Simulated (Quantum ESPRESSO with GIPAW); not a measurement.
**CaZnSi2O6 (Petedunnite): NMR parameters from first principles**

Wanted: NMR shieldings for each site of CaZnSi2O6 (Petedunnite).

Calculated with Quantum ESPRESSO with GIPAW 8.0dev (patched build); DFT, PBEsol, plane-wave PAW (pslibrary 1.0.0 recipes), scalar-relativistic, GIPAW; a patched development version of the program.

### 1. The starting structure

It takes space group C2/c (No. 15, monoclinic). Conventional cell: a = 9.796 Å, b = 8.978 Å, c = 5.251 Å, α = 90.00°, β = 106.03°, γ = 90.00°. Zn has 6 O at 2.06 to 2.16 Å nearest. Nearest to Ca lie 8 O at 2.32 to 2.73 Å. Si has 4 O at 1.60 to 1.69 Å nearest. Nearest to O lie 2 Si at 1.67 to 1.69 Å and 2 Ca at 2.60 to 2.73 Å. Nearest to O lie 1 Si at 1.60 Å and 1 Zn at 2.06 Å and 1 Ca at 2.32 Å. O has 1 Si at 1.62 Å and 2 Zn at 2.06 to 2.16 Å and 1 Ca at 2.34 Å nearest. Farther neighbours and most contacts between anions are not listed.

The cell is an entry of the Crystallography Open Database; it need not be the form that is stable at ambient conditions.

This structure had its atoms relaxed beforehand (DFT, PBEsol, plane-wave PAW (pslibrary 1.0.0 recipes), Quantum ESPRESSO with GIPAW), starting from the database entry, since shieldings follow bond lengths closely.

### 2. Self-consistent run

GIPAW is a response on top of the ground state, so the wavefunctions come first. Their errors pass straight into the induced current, hence the tight threshold. No empty states are asked for: the response is solved without them. The mesh has a spacing of 0.33 Å⁻¹ at most. The PAW files were made with ld1.x from the pslibrary 1.0.0 recipes, with GIPAW reconstruction switched on.

run_scf.py

```python
from ase import Atoms
from ase.calculators.espresso import Espresso, EspressoProfile

atoms = Atoms(
    ['Zn', 'Zn', 'Ca', 'Ca', 'Si', 'Si', 'Si', 'Si', 'O', 'O', 'O', 'O', 'O', 'O', 'O', 'O', 'O', 'O', 'O', 'O'],
    cell=[
        [4.89775000, -4.48905000, 0.00000000],
        [4.89775000, 4.48905000, 0.00000000],
        [-1.45027872, 0.00000000, 5.04675070],
    ],
    scaled_positions=[
        [0.90548316, 0.09451684, 0.25000000],
        [0.09451684, 0.90548316, 0.75000000],
        [0.29847622, 0.70152378, 0.25000000],
        [0.70152378, 0.29847622, 0.75000000],
        [0.37989109, 0.19341173, 0.22922311],
        [0.80658827, 0.62010891, 0.27077689],
        [0.62010891, 0.80658827, 0.77077689],
        [0.19341173, 0.37989109, 0.72922311],
        [0.37055320, 0.33222851, 0.99408014],
        [0.66777149, 0.62944680, 0.50591986],
        [0.62944680, 0.66777149, 0.00591986],
        [0.33222851, 0.37055320, 0.49408014],
        [0.61087880, 0.11050260, 0.32420007],
        [0.88949740, 0.38912120, 0.17579993],
        [0.38912120, 0.88949740, 0.67579993],
        [0.11050260, 0.61087880, 0.82420007],
        [0.20441238, 0.02578820, 0.14356619],
        [0.97421180, 0.79558762, 0.35643381],
        [0.79558762, 0.97421180, 0.85643381],
        [0.02578820, 0.20441238, 0.64356619],
    ],
    pbc=True,
)
atoms.calc = Espresso(
    profile=EspressoProfile(command='mpirun -np 4 pw.x -nk 4', pseudo_dir='./'),
    pseudopotentials={
        'Zn': 'Zn.pbesol-dn-kjpaw_psl.1.0.0-gipaw.UPF',
        'Ca': 'Ca.pbesol-spn-kjpaw_psl.1.0.0-gipaw.UPF',
        'Si': 'Si.pbesol-n-kjpaw_psl.1.0.0-gipaw.UPF',
        'O': 'O.pbesol-n-kjpaw_psl.1.0.0-gipaw.UPF',
    },
    input_data={
        'control': {'calculation': 'scf', 'prefix': 'x', 'outdir': './tmp/'},
        'system': {'ecutwfc': 55, 'ecutrho': 330, 'nbnd': 66},
        'electrons': {'conv_thr': 1.0e-10, 'mixing_beta': 0.7, 'electron_maxstep': 100},
    },
    kpts=(3, 3, 4),
    koffset=(0, 0, 0),
)
print('energy', atoms.get_potential_energy(), 'eV')
```

ASE writes espresso.pwi from it and starts pw.x, whose log goes to espresso.pwo.

Command:

```bash
$ python run_scf.py
```

Log:

```text
Warning: card &CELL ignored
Warning: card &FCP ignored
Warning: card &RISM ignored

     using ibrav=0 with symmetry is DISCOURAGED, use correct ibrav instead

     bravais-lattice index     =            0
     lattice parameter (alat)  =      12.5549  a.u.
     unit-cell volume          =    1497.5782 (a.u.)^3
     number of atoms/cell      =           20
     number of atomic types    =            4
     number of electrons       =       132.00
     number of Kohn-Sham states=           66
     kinetic-energy cutoff     =      55.0000  Ry
     charge density cutoff     =     330.0000  Ry
     scf convergence threshold =      1.0E-10
     mixing beta               =       0.7000
     number of iterations used =            8  plain     mixing
     Exchange-correlation= SLA-PW-PSX-PSC
                           (   1   4  10   8   0   0   0)
[...]
Zn               12.00    65.38000     Zn( 1.00)
     Ca               10.00    40.07800     Ca( 1.00)
     Si                4.00    28.08500     Si( 1.00)
     O                 6.00    15.99900     O ( 1.00)

      4 Sym. Ops., with inversion, found ( 2 have fractional translation)
[...]
number of k points=    14
[...]
Dense  grid:   151645 G-vectors     FFT dimensions: (  75,  75,  60)

     Smooth grid:    82545 G-vectors     FFT dimensions: (  60,  60,  48)

     Check: negative core charge=   -0.000003

     Initial potential from superposition of free atoms

     starting charge     131.9816, renormalised to     132.0000
     Starting wfcs are   98 randomized atomic wfcs

     Self-consistent Calculation

     iteration #  1     ecut=    55.00 Ry     beta= 0.70
     Davidson diagonalization with overlap
     ethr =  1.00E-02,  avg # of iterations =  2.0

     total energy              =   -1420.28222254 Ry
     estimated scf accuracy    <       5.26426124 Ry

     iteration #  2     ecut=    55.00 Ry     beta= 0.70
     Davidson diagonalization with overlap
     ethr =  3.99E-03,  avg # of iterations =  6.9

     total energy              =   -1423.63347005 Ry
     estimated scf accuracy    <       2.97437783 Ry

     iteration #  3     ecut=    55.00 Ry     beta= 0.70
     Davidson diagonalization with overlap
     ethr =  2.25E-03,  avg # of iterations =  2.0

     total energy              =   -1423.33157552 Ry
     estimated scf accuracy    <       0.78293314 Ry

[...]
total energy              =   -1424.11224348 Ry
[...]
iteration # 41     ecut=    55.00 Ry     beta= 0.70
     Davidson diagonalization with overlap
     ethr =  1.05E-12,  avg # of iterations =  4.4

     total energy              =   -1424.11224348 Ry
     estimated scf accuracy    <          2.5E-10 Ry

     iteration # 42     ecut=    55.00 Ry     beta= 0.70
     Davidson diagonalization with overlap
     ethr =  1.93E-13,  avg # of iterations =  5.6

     End of self-consistent calculation
     [one-electron energies left out]

!    total energy              =   -1424.11224348 Ry
     total all-electron energy =    -14015.381509 Ry
     estimated scf accuracy    <          7.2E-11 Ry

     The total energy is the sum of the following terms:
     one-electron contribution =    -316.89152426 Ry
     hartree contribution      =     260.61989413 Ry
     xc contribution           =    -232.30272320 Ry
     ewald contribution        =    -584.38169974 Ry
     one-center paw contrib.   =    -551.15619040 Ry

     convergence has been achieved in  42 iterations
[...]
JOB DONE.
```

Run time: 6.1 min. Hardware: 4 MPI ranks of Arm Neoverse V2, shared host; peak memory 1.4 GiB; 24 min of CPU time.

It converged in 42 cycles to an estimated accuracy of 7e-11 Ry, on 14 irreducible k-points.

[end of part 1 of 2]

[Banner, clock, file and message-heading lines were taken out of the pw.x and gipaw.x logs.]

[Logs are printed without paths, hosts, clocks, repeated set-up lines and the standing remarks that a program may print on its own settings, such as how far it seeks lower states.]

[Hosts, paths, dates, database ids (printed as entryN), source tags and the programs' standing remarks are cut or masked in the printed files.]

[Where no reference line passes its bar on scatter, no shift is given, so a measured shift of this compound may stand uncompared.]
